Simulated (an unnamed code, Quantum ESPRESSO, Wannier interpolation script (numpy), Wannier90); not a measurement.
# NiPt: anomalous Hall and Nernst conductivities from Wannier functions, part 2 of 4

How large a transverse current does the Berry curvature of NiPt drive, and how does it follow the filling?

Quantum ESPRESSO and Wannier90; PBE, plane waves, spinors with spin–orbit coupling; Wannier interpolation.

So far. Step 2 (Self-consistent run): The run ends ferromagnetic, in the typed pattern.

### 7. Check of the interpolation

Level of this step: PBE plane-wave DFT on spinors with spin-orbit coupling, PseudoDojo norm-conserving fully relativistic potentials; Wannier interpolation (Wannier90).

Before any sum the model is held against the path.

w.win

```
(the same file with)
geninterp = true
```

Command:

```console
$ OMP_NUM_THREADS=1 postw90.x w > geninterp.out
```

The program printed:

```text
[excerpt: banners, tables of k-points and intermediate centres left out]
                                    SYSTEM
                                    ------
                              Lattice Vectors (Ang)
                    a_1     2.709940   0.000000   0.000000
                    a_2     0.000000   2.709940   0.000000
                    a_3     0.000000   0.000000   3.578320
                   Unit Cell Volume:      26.27837  (Ang^3)
                        Reciprocal-Space Vectors (Ang^-1)
                    b_1     2.318570   0.000000   0.000000
                    b_2     0.000000   2.318570   0.000000
                    b_3     0.000000   0.000000   1.755904
 *----------------------------------------------------------------------------*
 |   Site       Fractional Coordinate          Cartesian Coordinate (Ang)     |
 +----------------------------------------------------------------------------+
 | ni   1   0.50000   0.50000   0.50000   |    1.35497   1.35497   1.78916    |
 | pt   1   0.00000   0.00000   0.00000   |    0.00000   0.00000   0.00000    |
 *----------------------------------------------------------------------------*
 *-------------------------------- POSTW90 -----------------------------------*
 |  Number of Wannier Functions               :                36             |
 |  Number of electrons per state             :                 1             |
 |  Scissor shift applied to conduction bands :             0.000             |
 |  Number of valence bands                   :       not defined             |
 |  Fermi energy (eV)                         :             0.000             |
 |  Output verbosity (1=low, 5=high)          :                 1             |
 |  Timing Level (1=low, 5=high)              :                 1             |
[... cut ...]
 *----------------------------------------------------------------------------*
 *----------------------------------------------------------------------------*
 *------------------------Generic Band Interpolation--------------------------*
 |  Compute Properties at given k-points      :                 T             |
 |  Calculate band gradients                  :                 F             |
 |  Write data into a single file             :                 T             |
 *----------------------------------------------------------------------------*
 *---------------------------------- K-MESH ----------------------------------*
 +----------------------------------------------------------------------------+
 |                    Distance to Nearest-Neighbour Shells                    |
 |                    ------------------------------------                    |
 |          Shell             Distance (Ang^-1)          Multiplicity         |
 |          -----             -----------------          ------------         |
 +----------------------------------------------------------------------------+
 | The b-vectors are chosen automatically                                     |
 | The following shells are used:                       1,  2                 |
 +----------------------------------------------------------------------------+
 |                        Shell   # Nearest-Neighbours                        |
 |                        -----   --------------------                        |
 |                          1               2                                 |
 |                          2               4                                 |
 +----------------------------------------------------------------------------+
 | Completeness relation is fully satisfied [Eq. (B1), PRB 56, 12847 (1997)]  |
 +----------------------------------------------------------------------------+
 |                  b_k Vectors (Ang^-1) and Weights (Ang^2)                  |
 |                  ----------------------------------------                  |
 |            No.         b_k(x)      b_k(y)      b_k(z)        w_b           |
 |            ---        --------------------------------     --------        |
 +----------------------------------------------------------------------------+
 |                           b_k Directions (Ang^-1)                          |
 |                           -----------------------                          |
 |            No.           x           y           z                         |
 |            ---        --------------------------------                     |
 +----------------------------------------------------------------------------+
 Reading restart information from file w.chk :
 written on   at 19:54:36 ... done
 *---------------------------------------------------------------------------*
 |                      Generic Band Interpolation routines                  |
 *---------------------------------------------------------------------------*
 |                                All done.                                  |
 *---------------------------------------------------------------------------*
 *===========================================================================*
 *===========================================================================*
 All done: postw90 exiting
```

Wannier model against the run's bands. Electronic bands along the path, in eV, zero at the Fermi level; # counts the bands kept:

| point | #17 | #18 | #19 | #20 | #21 | #22 | #23 | #24 |
| --- | --- | --- | --- | --- | --- | --- | --- | --- |
| Γ | -0.29 | -0.26 | -0.13 | 0.41 | 0.45 | 0.82 | 2.86 | 2.86 |
| halfway | -1.20 | -0.98 | -0.71 | -0.53 | -0.36 | 0.17 | 6.68 | 6.87 |
| X | -1.39 | -1.13 | -1.10 | -0.78 | 0.31 | 0.93 | 2.44 | 2.85 |
| halfway | -0.49 | -0.35 | -0.12 | 0.16 | 1.06 | 1.43 | 2.57 | 2.77 |
| M | 0.48 | 0.66 | 1.04 | 1.15 | 1.19 | 1.19 | 2.16 | 2.17 |
| halfway | -0.95 | -0.94 | -0.81 | -0.38 | -0.11 | 0.61 | 7.82 | 7.93 |
| Γ | -0.29 | -0.26 | -0.13 | 0.41 | 0.45 | 0.82 | 2.86 | 2.86 |
| halfway | -0.81 | -0.64 | -0.51 | -0.41 | 0.13 | 0.17 | 0.24 | 0.25 |
| Z | -1.63 | -1.31 | -1.19 | -1.01 | -0.90 | -0.56 | -0.47 | -0.37 |
| halfway | -0.76 | -0.62 | -0.58 | -0.40 | -0.03 | 0.04 | 0.17 | 0.17 |
| R | -0.17 | -0.14 | -0.07 | -0.02 | -0.01 | 0.13 | 0.53 | 0.55 |

The same for DFT:

| point | #17 | #18 | #19 | #20 | #21 | #22 | #23 | #24 |
| --- | --- | --- | --- | --- | --- | --- | --- | --- |
| Γ | -0.29 | -0.26 | -0.13 | 0.41 | 0.45 | 0.82 | 2.86 | 2.86 |
| X | -1.39 | -1.13 | -1.10 | -0.78 | 0.23 | 0.80 | 2.29 | 2.49 |
| M | 0.48 | 0.67 | 1.00 | 1.01 | 1.02 | 1.10 | 1.91 | 1.92 |
| Γ | -0.29 | -0.26 | -0.13 | 0.41 | 0.45 | 0.82 | 2.86 | 2.86 |
| Z | -1.63 | -1.31 | -1.19 | -1.01 | -0.90 | -0.56 | -0.47 | -0.37 |
| R | -0.17 | -0.14 | -0.07 | -0.05 | -0.04 | 0.12 | 0.53 | 0.55 |

This step gave:

```yaml
miss_along_the_path_near_the_fermi_energy_r_m_s: 0.0284 eV
miss_along_the_path_near_the_fermi_energy_largest: 0.1867 eV
```

### 8. Hall conductivity by postw90

postw90 sums the same curvature point by point at zero temperature, here on a coarse mesh as a check of size and sign.

w.win

```
(the same file with)
berry = true
berry_task = ahc
berry_kmesh = 15 15 12
berry_curv_adpt_kmesh = 5
berry_curv_adpt_kmesh_thresh = 50
fermi_energy_min = 20.1995
fermi_energy_max = 22.1995
fermi_energy_step = 0.1
```

Command:

```console
$ OMP_NUM_THREADS=1 mpirun -n 2 postw90.x w > ahc.out
```

The program printed:

```text
[excerpt: banners, tables of k-points and intermediate centres left out]
                                    SYSTEM
                                    ------
                              Lattice Vectors (Ang)
                    a_1     2.709940   0.000000   0.000000
                    a_2     0.000000   2.709940   0.000000
                    a_3     0.000000   0.000000   3.578320
                   Unit Cell Volume:      26.27837  (Ang^3)
                        Reciprocal-Space Vectors (Ang^-1)
                    b_1     2.318570   0.000000   0.000000
                    b_2     0.000000   2.318570   0.000000
                    b_3     0.000000   0.000000   1.755904
 *----------------------------------------------------------------------------*
 |   Site       Fractional Coordinate          Cartesian Coordinate (Ang)     |
 +----------------------------------------------------------------------------+
 | ni   1   0.50000   0.50000   0.50000   |    1.35497   1.35497   1.78916    |
 | pt   1   0.00000   0.00000   0.00000   |    0.00000   0.00000   0.00000    |
 *----------------------------------------------------------------------------*
 *-------------------------------- POSTW90 -----------------------------------*
 |  Number of Wannier Functions               :                36             |
 |  Number of electrons per state             :                 1             |
 |  Scissor shift applied to conduction bands :             0.000             |
 |  Number of valence bands                   :       not defined             |
 |  Fermi energy     :      21 steps from   20.200 to   22.200 eV             |
 |  Output verbosity (1=low, 5=high)          :                 1             |
 |  Timing Level (1=low, 5=high)              :                 1             |
[... cut ...]
 ==========    -0.0000     0.0000   824.6733
 Fermi energy (ev):   21.1995
  Points triggering refinement:   32( 1.19%)
 AHC (S/cm)       x          y          z
 ==========     0.0000    -0.0000   854.3310
 Fermi energy (ev):   21.2995
  Points triggering refinement:   72( 2.67%)
 AHC (S/cm)       x          y          z
 ==========     0.0000    -0.0000  1377.8807
 Fermi energy (ev):   21.3995
  Points triggering refinement:   82( 3.04%)
 AHC (S/cm)       x          y          z
 ==========     0.0000    -0.0000  1475.6048
 Fermi energy (ev):   21.4995
  Points triggering refinement:   84( 3.11%)
 AHC (S/cm)       x          y          z
 ==========     0.0000     0.0000  1539.5348
 Fermi energy (ev):   21.5995
  Points triggering refinement:   40( 1.48%)
 AHC (S/cm)       x          y          z
 ==========     0.0000     0.0000  1034.2679
 Fermi energy (ev):   21.6995
  Points triggering refinement:   24( 0.89%)
 AHC (S/cm)       x          y          z
 ==========     0.0000    -0.0000   156.6500
 Fermi energy (ev):   21.7995
  Points triggering refinement:    0( 0.00%)
 AHC (S/cm)       x          y          z
 ==========     0.0000    -0.0000   517.7371
 Fermi energy (ev):   21.8995
  Points triggering refinement:    0( 0.00%)
 AHC (S/cm)       x          y          z
 ==========     0.0000    -0.0000   463.2809
 Fermi energy (ev):   21.9995
  Points triggering refinement:    0( 0.00%)
 AHC (S/cm)       x          y          z
 ==========     0.0000    -0.0000   226.7599
 Fermi energy (ev):   22.0995
  Points triggering refinement:    0( 0.00%)
 AHC (S/cm)       x          y          z
 ==========     0.0000     0.0000   201.2278
 Fermi energy (ev):   22.1995
  Points triggering refinement:    4( 0.15%)
 AHC (S/cm)       x          y          z
 ==========    -0.0000     0.0000   188.4520
 *===========================================================================*
 *===========================================================================*
 All done: postw90 exiting
```

T = 0 K, mesh [15, 15, 12]. Anomalous Hall conductivity, xy against shift of the Fermi energy, zero at the Fermi energy typed for the model:

| shift of the Fermi energy (eV) | anomalous Hall conductivity, xy (S/cm) |
| --- | --- |
| -1.000 | -312 |
| -0.900 | -406 |
| -0.800 | -1532 |
| -0.700 | -1930 |
| -0.600 | -2244 |
| -0.500 | -1377 |
| -0.400 | -1844 |
| -0.300 | -1016 |
| -0.200 | -611 |
| -0.100 | 825 |
| 0.000 | 854 |
| 0.100 | 1378 |
| 0.200 | 1476 |
| 0.300 | 1540 |
| 0.400 | 1034 |
| 0.500 | 157 |
| 0.600 | 518 |
| 0.700 | 463 |
| 0.800 | 227 |
| 0.900 | 201 |
| 1.000 | 188 |

The scan is centred on the Fermi energy typed for the model. At zero temperature and on this coarse mesh it is a rough check: at zero shift it gives (0, 0, 854) S/cm, and the dense sum at 300 K, made further on, gives (0, 0, 1213).

[end of part 2 of 4]

[Logs and program files are shortened in this print: banners, set-up blocks, solver, clock and traceback lines can be left out without a mark of their own.]

[Logs are printed without paths, hosts, clocks, repeated set-up lines and the standing remarks that a program may print on its own settings, such as how far it seeks lower states.]

[Hosts, paths, dates, database ids (printed as entryN), source tags and the programs' standing remarks are cut or masked in the printed files.]

[Where a cell is said to come from a database of computed structures, the database is the Materials Project.]

[Lattice constants of own cells that a recipe calls measured were typed without a cited source.]

[This study's Quantum ESPRESSO runs used version 7.5.]
